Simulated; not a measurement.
**MnAu4: parallel and opposed starts**

A self-consistent run ends on one state, which hangs on the start. Several orders of MnAu4 are therefore started and their energies compared.

Main program and level: unnamed code; LDA; plane-wave spin-polarised DFT, collinear, default PAW files, self-consistent single point.

In doubt: warnings of the run leave room for a lower electronic state (steps 3, 4, 5), so energies may not be the lowest and differences between runs may mislead; couplings from runs with rigid moments are approximate, which bears on exchange couplings and what follows from them.

## Step 1: Starting point

It takes space group I4/m (No. 87, tetragonal). The conventional cell has a = 6.531 Å, b = 6.531 Å, c = 4.002 Å, α = 90.00°, β = 90.00°, γ = 90.00°. Nearest to Mn lie 12 Au at 2.86 to 2.93 Å. Nearest to Au lie 9 Au at 2.85 to 2.98 Å and 3 Mn at 2.86 to 2.93 Å. Farther neighbours are not listed.

## Step 2: Start 1: ferro +

The first start has every moment pointing the same way.

input.yaml

```yaml
crystal:
  lattice:
    - [-3.2652766479, 3.2652766479, 2.0010586799]
    - [3.2652766479, -3.2652766479, 2.0010586799]
    - [3.2652766479, 3.2652766479, -2.0010586799]
  atoms:
    - { symbol: Mn, position: [0.0, 0.0, 0.0], spin: 3.5 }
    - { symbol: Au, position: [0.60154496, 0.79538826, 0.39693323] }
    - { symbol: Au, position: [0.79538826, 0.39845504, 0.1938433] }
    - { symbol: Au, position: [0.20461174, 0.60154496, 0.8061567] }
    - { symbol: Au, position: [0.39845504, 0.20461174, 0.60306677] }
magnetization:
  spin_polarized: true
kpoints:
  mp_grid: { grid: [10, 10, 10] }
hamiltonian:
  xc: lda
scf:
  occupations: { method: fermi_dirac, width: 0.1 }
checkpoint:
  write: ground.run
  compress: false
  write_wavefunctions: false
  write_every: 100000
```

Started as:

```bash
dft run input.yaml --threads 4 --pin off --max-ram 8192MiB --backend cpu --events-out ev --progress --plain --runs-dir out
```

Numbers of over 12 decimals in the logs are rounded to 6 here.

The log of the run:

```text
Engine: dft, aarch64-unknown-linux-gnu
Pseudopotentials: kind: paw
Pseudopotential: Mn, paw, valence charge 15, recommended cutoff 420 eV (normal), Mn.paw
Pseudopotential: Au, paw, valence charge 19, recommended cutoff 420 eV (normal), Au.paw
Functional definition: SPW92
  exchange = slater_x
  correlation = pw_c
Crystal: 5 atoms, lattice volume = 85.341 Å³
Basis set: ecut = 420 eV, 1671 PW (Γ)
Bands: 57, of which v1, the nominal top of the filled ones, is band 46 counted from 1 (45 counted from 0)
Symmetry: 8 space group operations
Space group: I4/m (ITA 87), of the structure as read, at distance tolerance 4.4e-5 Å
Magnetic group: BNS 87.75 (UNI 735), of the structure as read, at distance tolerance 4.4e-5 Å
k-points: 144 of 1000
Non-local potential: Mn, projectors of the file, l = 0: 3, l = 1: 2, l = 2: 3, l = 3: 1
Non-local potential: Au, projectors of the file, l = 0: 3, l = 1: 2, l = 2: 2, l = 3: 1
PAW form: soft (Blöchl's): semilocal exchange-correlation on the pseudo side does not see the compensation charge
PAW frozen core: Mn, regenerated for the run's functional, and the local potential with it (the file was generated under x = pbe(κ = 0.804, μ = 0.219515), c = pbe(β = 0.066725))
PAW frozen core: Au, regenerated for the run's functional, and the local potential with it (the file was generated under x = pbe(κ = 0.804, μ = 0.219515), c = pbe(β = 0.066725))
PAW one-centre angular grid: Mn, 590 points (default); XC on 64 Gauss nodes
PAW one-centre angular grid: Au, 590 points (default); XC on 64 Gauss nodes
Initial density: superposition of atomic densities (chi_scale 0.1, normalization cell, long waves kept (reshape's long-wave potential 0.01 eV rms))
Starting moments: Σ|m| = 3.5 μB on 1 of 5 sites
Initial wavefunctions: pseudopotential atomic-orbital guess
Functional: x = slater, c = lda
SCF iter   1: F=—  HF=-55306.487447 eV  |F-HF|=—  |Δ(HF+E_count)|=         —  Δρ=1.23e-1 (↑1.02e-1 ↓1.23e-1)  dr2=6.92e1  dr2_m=1.11e-1  M=3.142 μB ∫|m|=3.277 μB  β_m=0.30  ethr=3.10e-3  ⟨swp⟩=5.6  Hψ=51845  notcnv=0  defer=207
Mixer restart at iter 1: flushing history
preconditioner: auto → Kerker (q_TF=auto, 2.758 Å⁻¹)  [metal: Δε(μ)=0.008 eV  Ē_g=8.391 eV  σ=0.100 eV  W_gap=0.02  n_scr=36 (ndim 8)  ℏωp=28.7 eV  f_vac=0.000  D(μ)=4.38/eV (n_scr^D=44)]
spin=Collinear: Kerker preconditioning applied to the charge; magnetization (m = ρ↑ − ρ↓) channel mixes plain (no charge-response kernel on spin).
SCF iter   2: F=—  HF=-55303.663666 eV  |F-HF|=—  |Δ(HF+E_count)|=    2.82e0  Δρ=4.75e-2 (↑4.75e-2 ↓4.62e-2)  dr2=1.58e1  dr2_m=6.65e-2  M=3.593 μB ∫|m|=3.791 μB  β_m=0.39  ethr=3.10e-3  ⟨swp⟩=3.2  Hψ=35525  notcnv=0  defer=742
SCF iter   3: F=—  HF=-55301.346008 eV  |F-HF|=—  |Δ(HF+E_count)|=    2.32e0  Δρ=2.26e-2 (↑2.26e-2 ↓1.79e-2)  dr2=2.93e0  dr2_m=8.68e-2  M=3.760 μB ∫|m|=4.009 μB  β_m=0.50  ethr=3.10e-3  ⟨swp⟩=2.5  Hψ=28328  notcnv=0  defer=749
SCF iter   4: F=—  HF=-55300.613102 eV  |F-HF|=—  |Δ(HF+E_count)|=   7.33e-1  Δρ=1.71e-2 (↑8.68e-3 ↓1.71e-2)  dr2=3.04e-1  dr2_m=4.63e-2  M=3.943 μB ∫|m|=4.218 μB  β_m=0.70  ethr=3.10e-3  ⟨swp⟩=2.1  Hψ=21084  notcnv=0  defer=748
SCF iter   5: F=—  HF=-55300.847359 eV  |F-HF|=—  |Δ(HF+E_count)|=   2.34e-1  Δρ=1.30e-2 (↑2.79e-3 ↓1.30e-2)  dr2=2.15e-1  dr2_m=2.50e-2  M=4.068 μB ∫|m|=4.338 μB  β_m=0.85  ethr=3.34e-4  ⟨swp⟩=2.2  Hψ=29752  notcnv=0  defer=745
SCF iter   6: F=—  HF=-55300.869544 eV  |F-HF|=—  |Δ(HF+E_count)|=   2.22e-2  Δρ=2.58e-3 (↑2.53e-3 ↓2.58e-3)  dr2=4.82e-3  dr2_m=4.35e-3  M=4.096 μB ∫|m|=4.365 μB  β_m=0.93  ethr=2.36e-4  ⟨swp⟩=2.0  Hψ=23535  notcnv=0  defer=745
SCF iter   7: F=—  HF=-55300.870292 eV  |F-HF|=—  |Δ(HF+E_count)|=   7.48e-4  Δρ=5.70e-4 (↑5.04e-4 ↓5.70e-4)  dr2=3.31e-4  dr2_m=1.51e-4  M=4.086 μB ∫|m|=4.359 μB  β_m=0.91  ethr=5.29e-6  ⟨swp⟩=2.0  Hψ=26393  notcnv=0  defer=730
SCF iter   8: F=—  HF=-55300.870183 eV  |F-HF|=—  |Δ(HF+E_count)|=   1.09e-4  Δρ=1.96e-4 (↑1.10e-4 ↓1.96e-4)  dr2=4.17e-5  dr2_m=1.38e-5  M=4.085 μB ∫|m|=4.358 μB  β_m=0.95  ethr=3.63e-7  ⟨swp⟩=2.0  Hψ=23221  notcnv=0  defer=730
SCF iter   9: F=—  HF=-55300.870176 eV  |F-HF|=—  |Δ(HF+E_count)|=   7.50e-6  Δρ=5.31e-5 (↑4.72e-5 ↓5.31e-5)  dr2=1.83e-6  dr2_m=1.76e-6  M=4.085 μB ∫|m|=4.358 μB  β_m=0.98  ethr=4.59e-8  ⟨swp⟩=2.1  Hψ=21672  notcnv=0  defer=730
SCF iter  10: F=—  HF=-55300.870175 eV  |F-HF|=—  |Δ(HF+E_count)|=   4.89e-7  Δρ=2.13e-5 (↑1.31e-5 ↓2.13e-5)  dr2=3.49e-7  dr2_m=2.09e-7  M=4.085 μB ∫|m|=4.358 μB  β_m=0.99  ethr=2.01e-9  ⟨swp⟩=2.3  Hψ=23052  notcnv=0  defer=730
SCF iter  11: F=—  HF=-55300.870175 eV  |F-HF|=—  |Δ(HF+E_count)|=   3.37e-8  Δρ=6.72e-6 (↑1.87e-6 ↓6.72e-6)  dr2=8.00e-8  dr2_m=5.33e-9  M=4.085 μB ∫|m|=4.358 μB  β_m=0.99  ethr=3.83e-10  ⟨swp⟩=2.3  Hψ=20686  notcnv=0  defer=730
SCF iter  12: F=-55300.870175 eV  HF=-55300.870175 eV  |F-HF|=1.46e-9  |Δ(HF+E_count)|=   9.36e-9  Δρ=6.32e-7 (↑5.97e-7 ↓6.32e-7)  dr2=1.89e-9  dr2_m=4.05e-11  M=4.085 μB ∫|m|=4.358 μB  ethr=8.79e-11  ⟨swp⟩=1.4  Hψ=35930  notcnv=0
SCF 1 converged in 12 iterations: F = -55300.870175 eV  dr2 = 1.89e-9
  greatest PAW one-centre occupation: 1.003 electrons in one spin orbital (limit 2), on the Mn atom at site 0 (counted from 0), in its partial waves of l = 1
SCF converged after 12 iterations
Magnetization: 4.0850 μB (47.5425 up, 43.4575 down)
Absolute magnetization: 4.3619 μB (∫|ρ↑−ρ↓|, with the PAW one-centre terms)
Spin contamination: 0.2589 ħ² per cell (⟨S²⟩ above its minimum at these occupations)
Per-site moments (μB) at R_I (Å): [(3.917629, 1.178713), (0.029003, 1.175107), (0.029003, 1.175107), (0.029003, 1.175107), (0.029003, 1.175107)]
Free energy (F): -55300.870175 eV
Harris-Foulkes:  -55300.870175 eV  (|F-HF|=1.46e-9)
Internal energy: -55300.816614 eV  (E = F + TS)
E sigma→0 (E₀):  -55300.843395 eV
Entropy (-TS):   -0.053561 eV (-10.712 meV/atom)
Fermi energy:    18.622043 eV
--- Per-component energies (eV) ---
  E_band       = -1170.820532
  E_kinetic    = 2716.865131
  E_local      = -8972.840439  (includes V_loc(G=0)·N_el)
  E_nonlocal   = 575.792968
  E_hartree    = 3761.624454
  E_xc         = -1017.023728
  E_vxc        = -1241.800367  (∫ρ·V_xc dr)
  E_paw        = -38939.184635  (= ΣΔE_a)
  E_vpaw       = -1772.094006  (= ΣTr[D̂ρ^β])
  E_aug_tail   = 0.005259  (compensation charges beyond the density's cutoff)
  E_ewald      = -13428.530447
  E_core_change = 2.474824  (= ΣΔE_core)
  E_smearing   = -0.053561  (= −TS)
  E_closure    = 0.000000  (closes the sum)
  Σ components = -55300.870175   (vs F -55300.870175, Δ=0.00e0)
```

Elapsed: 24 s, on 4 threads of Arm Neoverse V1, shared host; peak memory 1.1 GiB.

In the SCF lines HF is the Harris–Foulkes energy and dr2 the Hartree energy of the density residual, in eV; the loop may stop once dr2 is under the threshold and the program's other checks hold. Hψ counts applications of the Hamiltonian.

Site moment by atom:

```tsv
atom	site moment (μB)
Mn1	3.92
Au2	0.03
Au3	0.03
Au4	0.03
Au5	0.03
```

The run ends ferromagnetic, with moments up to 3.92 μB.

## Step 3: Run 2 (antiferro q=(0,1/2,0) +−)

Wavevectors q are in fractions of the reciprocal vectors of the first cell as typed.

Now an order with opposed moments, at the same cutoff and smearing.

The cell is doubled to 10 atoms to hold this order.

input.yaml

```yaml
crystal:
  lattice:
    - [-3.2652766479, 3.2652766479, 2.0010586799]
    - [6.5305532958, -6.5305532958, 4.0021173598]
    - [3.2652766479, 3.2652766479, -2.0010586799]
  atoms:
    - { symbol: Mn, position: [0.0, 0.0, 0.0], spin: 3.5 }
    - { symbol: Mn, position: [0.0, 0.5, 0.0], spin: -3.5 }
    - { symbol: Au, position: [0.60154496, 0.39769413, 0.39693323] }
    - { symbol: Au, position: [0.60154496, 0.89769413, 0.39693323] }
    - { symbol: Au, position: [0.79538826, 0.19922752, 0.1938433] }
    - { symbol: Au, position: [0.79538826, 0.69922752, 0.1938433] }
    - { symbol: Au, position: [0.20461174, 0.30077248, 0.8061567] }
    - { symbol: Au, position: [0.20461174, 0.80077248, 0.8061567] }
    - { symbol: Au, position: [0.39845504, 0.10230587, 0.60306677] }
    - { symbol: Au, position: [0.39845504, 0.60230587, 0.60306677] }
magnetization:
  spin_polarized: true
kpoints:
  mp_grid: { grid: [10, 5, 10] }
hamiltonian:
  xc: lda
scf:
  occupations: { method: fermi_dirac, width: 0.1 }
checkpoint:
  write: ground.run
  compress: false
  write_wavefunctions: false
  write_every: 100000
```

The log of the run:

```text
[...]
Crystal: 10 atoms, lattice volume = 170.683 Å³
Basis set: ecut = 420 eV, 3335 PW (Γ)
Bands: 114, of which v1, the nominal top of the filled ones, is band 91 counted from 1 (90 counted from 0)
Symmetry: 2 space group operations
[...]
k-points: 252 of 500
[...]
Starting moments: Σ|m| = 7 μB on 2 of 10 sites
Starting magnetic order: antiferromagnet; a translation exchanges its spin sublattices: spin-degenerate at every k-point
[...]
SCF iter   1: F=—  HF=-110612.725596 eV  |F-HF|=—  |Δ(HF+E_count)|=         —  Δρ=1.14e-1 (↑1.14e-1 ↓1.14e-1)  dr2=1.40e2  dr2_m=1.98e-1  M=0.000 μB ∫|m|=6.190 μB  β_m=0.30  ethr=3.10e-3  ⟨swp⟩=4.4  Hψ=87389  notcnv=0  defer=1198
[...]
SCF iter  13: F=-110601.578455 eV  HF=-110601.578455 eV  |F-HF|=7.42e-10  |Δ(HF+E_count)|=   1.00e-9  Δρ=3.42e-7 (↑3.42e-7 ↓3.42e-7)  dr2=8.79e-10  dr2_m=3.21e-12  M=0.000 μB ∫|m|=8.631 μB  ethr=3.28e-12  ⟨swp⟩=2.0  Hψ=69621  notcnv=0
SCF 1 converged in 13 iterations: F = -110601.578455 eV  dr2 = 8.79e-10
[...]
WARN: an SCF from ferromagnetic starting moments (-3.96, -3.96, 0.00, 0.00, 0.00, 0.00, 0.00, 0.00, 0.00, 0.00 Bohr magnetons, atom by atom) was not made, by what the run has read of turns of its moments that order reads lower: the deck asks for what bars it, or types moments that do (magnetization.spin_polarized, in the input reference, names some of the keys), or the run goes by scf.lower_state_search: light, the default, which as a rule tries one only behind a close that has lost an order of both signs, or on which an open d or half-filled 4f shell of a PAW file has lost a moment that was set nearer to Hund's than to what is left; [rest of the remark cut]
SCF converged after 13 iterations
Magnetization: 0.0000 μB (91.0000 up, 91.0000 down)
Absolute magnetization: 8.6470 μB (∫|ρ↑−ρ↓|, with the PAW one-centre terms)
[...]
Per-site moments (μB) at R_I (Å): [(3.957718, 1.178713), (-3.957718, 1.178713), (-0.013729, 1.175107), (0.013729, 1.175107), (0.00756119, 1.175107), (-0.00756119, 1.175107), (-0.00756119, 1.175107), (0.00756119, 1.175107), (0.013729, 1.175107), (-0.013729, 1.175107)]
Free energy (F): -110601.578455 eV
[...]
Internal energy: -110601.449026 eV  (E = F + TS)
E sigma→0 (E₀):  -110601.513740 eV
Entropy (-TS):   -0.129429 eV (-12.943 meV/atom)
Fermi energy:    18.635249 eV
[...]
```

Run time: 2.7 min. Hardware: 4 threads; peak memory 4.9 GiB; 11 min of CPU time.

Site moment by atom:

```tsv
atom	site moment (μB)
Mn1	3.96
Mn2	-3.96
Au3	-0.01
Au4	0.01
Au5	0.01
Au6	-0.01
Au7	-0.01
Au8	0.01
Au9	0.01
Au10	-0.01
```

The run ends antiferromagnetic, with moments up to 3.96 μB, 16.2 meV an atom above the first run in free energy.

## Step 4: Run 3 (antiferro q=(0,0,1/2) +−)

A self-consistent run from these starting moments shows which magnetic state they lead to.

The cell is doubled to 10 atoms to hold this order.

This run holds the same structure in another cell (b 10.065 → 5.033 Å, c 5.033 → 10.065 Å).

input.yaml

```yaml
crystal:
  lattice:
    - [-3.2652766479, 3.2652766479, 2.0010586799]
    - [3.2652766479, -3.2652766479, 2.0010586799]
    - [6.5305532958, 6.5305532958, -4.0021173598]
  atoms:
    - { symbol: Mn, position: [0.0, 0.0, 0.0], spin: 3.5 }
    - { symbol: Mn, position: [0.0, 0.0, 0.5], spin: -3.5 }
    - { symbol: Au, position: [0.60154496, 0.79538826, 0.198466615] }
    - { symbol: Au, position: [0.60154496, 0.79538826, 0.698466615] }
    - { symbol: Au, position: [0.79538826, 0.39845504, 0.09692165] }
    - { symbol: Au, position: [0.79538826, 0.39845504, 0.59692165] }
    - { symbol: Au, position: [0.20461174, 0.60154496, 0.40307835] }
    - { symbol: Au, position: [0.20461174, 0.60154496, 0.90307835] }
    - { symbol: Au, position: [0.39845504, 0.20461174, 0.301533385] }
    - { symbol: Au, position: [0.39845504, 0.20461174, 0.801533385] }
magnetization:
  spin_polarized: true
kpoints:
  mp_grid: { grid: [10, 10, 5] }
hamiltonian:
  xc: lda
scf:
  occupations: { method: fermi_dirac, width: 0.1 }
checkpoint:
  write: ground.run
  compress: false
  write_wavefunctions: false
  write_every: 100000
```

The log of the run:

```text
[...]
Crystal: 10 atoms, lattice volume = 170.683 Å³
Basis set: ecut = 420 eV, 3339 PW (Γ)
Bands: 114, of which v1, the nominal top of the filled ones, is band 91 counted from 1 (90 counted from 0)
Symmetry: 4 space group operations
[...]
k-points: 141 of 500
[...]
Starting moments: Σ|m| = 7 μB on 2 of 10 sites
[...]
Per-site moments (μB) at R_I (Å): [(3.949905, 1.178713), (-3.949905, 1.178713), (0.016675, 1.175107), (-0.016675, 1.175107), (0.046120, 1.175107), (-0.046120, 1.175107), (-0.046120, 1.175107), (0.046120, 1.175107), (-0.016675, 1.175107), (0.016675, 1.175107)]
Free energy (F): -110601.582865 eV
[...]
Internal energy: -110601.450950 eV  (E = F + TS)
E sigma→0 (E₀):  -110601.516908 eV
Entropy (-TS):   -0.131915 eV (-13.192 meV/atom)
Fermi energy:    18.677643 eV
[...]
[key lines of the parts left out:]
SCF converged after 12 iterations
Magnetization: 0.0000 μB (91.0000 up, 91.0000 down)
```

Elapsed: 83 s, on 4 threads; peak memory 3.1 GiB; 5.5 min of CPU time.

Site moment by atom:

```tsv
atom	site moment (μB)
Mn1	3.95
Mn2	-3.95
Au3	0.02
Au4	-0.02
Au5	0.05
Au6	-0.05
Au7	-0.05
Au8	0.05
Au9	-0.02
Au10	0.02
```

The run ends antiferromagnetic, with moments up to 3.95 μB, 15.7 meV an atom above the first run in free energy.

## Step 5: Start 4: antiferro q=(1/2,1/2,1/2) +−

The density is converged from the given moments; the state reached depends on that start.

This order needs a doubled cell of 10 atoms.

This run holds the same structure in another cell (a 5.033 → 10.065 Å, b 5.033 → 4.002 Å, c 10.065 → 6.531 Å, α 99.1 → 90.0°, β 99.1 → 49.5°, γ 133.1 → 66.6°).

input.yaml

```yaml
crystal:
  lattice:
    - [-6.5305532958, 6.5305532958, 4.0021173598]
    - [0.0, 0.0, 4.0021173598]
    - [0.0, 6.5305532958, 0.0]
  atoms:
    - { symbol: Mn, position: [0.0, 0.0, 0.0], spin: 3.5 }
    - { symbol: Mn, position: [0.5, 0.0, 0.0], spin: -3.5 }
    - { symbol: Au, position: [0.704611735, 0.79538826, 0.39693323] }
    - { symbol: Au, position: [0.204611735, 0.79538826, 0.39693323] }
    - { symbol: Au, position: [0.10154496, 0.39845504, 0.1938433] }
    - { symbol: Au, position: [0.60154496, 0.39845504, 0.1938433] }
    - { symbol: Au, position: [0.39845504, 0.60154496, 0.8061567] }
    - { symbol: Au, position: [0.89845504, 0.60154496, 0.8061567] }
    - { symbol: Au, position: [0.795388265, 0.20461174, 0.60306677] }
    - { symbol: Au, position: [0.295388265, 0.20461174, 0.60306677] }
magnetization:
  spin_polarized: true
kpoints:
  mp_grid: { grid: [5, 10, 10] }
hamiltonian:
  xc: lda
scf:
  occupations: { method: fermi_dirac, width: 0.1 }
checkpoint:
  write: ground.run
  compress: false
  write_wavefunctions: false
  write_every: 100000
```

The log of the run:

```text
[...]
Crystal: 10 atoms, lattice volume = 170.683 Å³
Basis set: ecut = 420 eV, 3329 PW (Γ)
Bands: 114, of which v1, the nominal top of the filled ones, is band 91 counted from 1 (90 counted from 0)
[... 1 set-up line left out ...]
[...]
k-points: 81 of 500
[...]
Starting moments: Σ|m| = 7 μB on 2 of 10 sites
[...]
Per-site moments (μB) at R_I (Å): [(3.970727, 1.178713), (-3.970727, 1.178713), (0.018914, 1.175107), (-0.018914, 1.175107), (0.018914, 1.175107), (-0.018914, 1.175107), (-0.018914, 1.175107), (0.018914, 1.175107), (-0.018914, 1.175107), (0.018914, 1.175107)]
Free energy (F): -110601.547329 eV
[...]
Internal energy: -110601.417961 eV  (E = F + TS)
E sigma→0 (E₀):  -110601.482645 eV
Entropy (-TS):   -0.129368 eV (-12.937 meV/atom)
Fermi energy:    18.682417 eV
[...]
[key lines of the parts left out:]
SCF converged after 12 iterations
Magnetization: 0.0000 μB (91.0000 up, 91.0000 down)
```

It took 54 s on 4 threads; peak memory 2 GiB; 3.5 min of CPU time.

The run ends antiferromagnetic, with moments up to 3.97 μB, 19.3 meV an atom above the first run in free energy.

## Step 6: The states side by side

Lowest of the starts tried; no proof of the ground state. Ranking, by row:

```tsv
typed order	final state	order kept	energy over the lowest (meV an atom)	energy (meV a magnetic atom)	largest moment (μB)	net moment (μB a cell)	atoms
ferro +	ferromagnetic	yes	0	0	3.918	4.085	5
antiferro q=(0,0,1/2) +-	antiferromagnetic	yes	15.75	78.74	3.95	0	10
antiferro q=(0,1/2,0) +-	antiferromagnetic	yes	16.19	80.95	3.958	0	10
antiferro q=(1/2,1/2,1/2) +-	antiferromagnetic	yes	19.3	96.51	3.971	0	10
```

## Step 7: Check by the couplings

Couplings from a run on the lowest state (rigid moments), for some of the shells:

```tsv
pair	distance (Å)	mean J (meV)	range within the shell (meV)
Mn–Mn	4.00	5.04	0
Mn–Mn	5.03	3.67	0
Mn–Mn	6.53	-0.0766	0
Mn–Mn	7.57	1.47	0
Mn–Mn	7.66	1.04	0
Mn–Mn	8.00	0.506	0
Mn–Mn	9.24	-0.423	0
Mn–Mn	10.07	0.0950	0
Mn–Mn	10.33	0.962	0
Mn–Mn	10.52	0.602	0.67
```

With E = −Σ J e·e over ordered pairs, summed pair by pair out to 11.02 Å, the orders cost (meV a magnetic atom):

```tsv
typed order	self-consistent	from the couplings
ferro +	0.0	0.0
antiferro q=(0,0,1/2) +-	78.7	83.0
antiferro q=(0,1/2,0) +-	80.9	84.1
antiferro q=(1/2,1/2,1/2) +-	96.5	103.3
```

## Step 8: Outcome

```yaml
lowest_state_found: ferromagnetic (typed ferro +)
largest_site_moment_in_that_state: 3.92 μB
net_moment_a_cell_in_that_state: 4.08 μB
next_state: antiferromagnetic, 78.7 meV a magnetic atom higher
```

**Reading.** Of the runs that finished, the ferromagnetic state from the start «ferro +» lies lowest, with moments up to 3.92 μB, 79 meV a magnetic atom below the next, an antiferromagnetic state. The moments on Mn change by no more than 2 % between the orders, so they keep their size. The couplings rank the orders as the self-consistent runs do; the largest miss is 6.79 meV, on an order at 96.5 meV.

**Limits.** Only free energies at a smearing of 0.1 eV are compared; with states at the Fermi level the differences shift at zero width. Only the starts of this study were tried; further patterns, canted and longer-period orders are not in the ranking. The cell is a computed entry of a database, at its computed volume; whether it is the phase that this substance takes at low temperature was not checked, so the results belong to this structure alone.

[Logs and program files are shortened in this print: banners, set-up blocks, solver, clock and traceback lines can be left out without a mark of their own.]

[Logs are printed without paths, hosts, clocks, repeated set-up lines and the standing remarks that a program may print on its own settings, such as how far it seeks lower states.]

[Hosts, paths, dates, database ids (printed as entryN), source tags and the programs' standing remarks are cut or masked in the printed files.]

[Where a cell is said to come from a database of computed structures, the database is the Materials Project.]
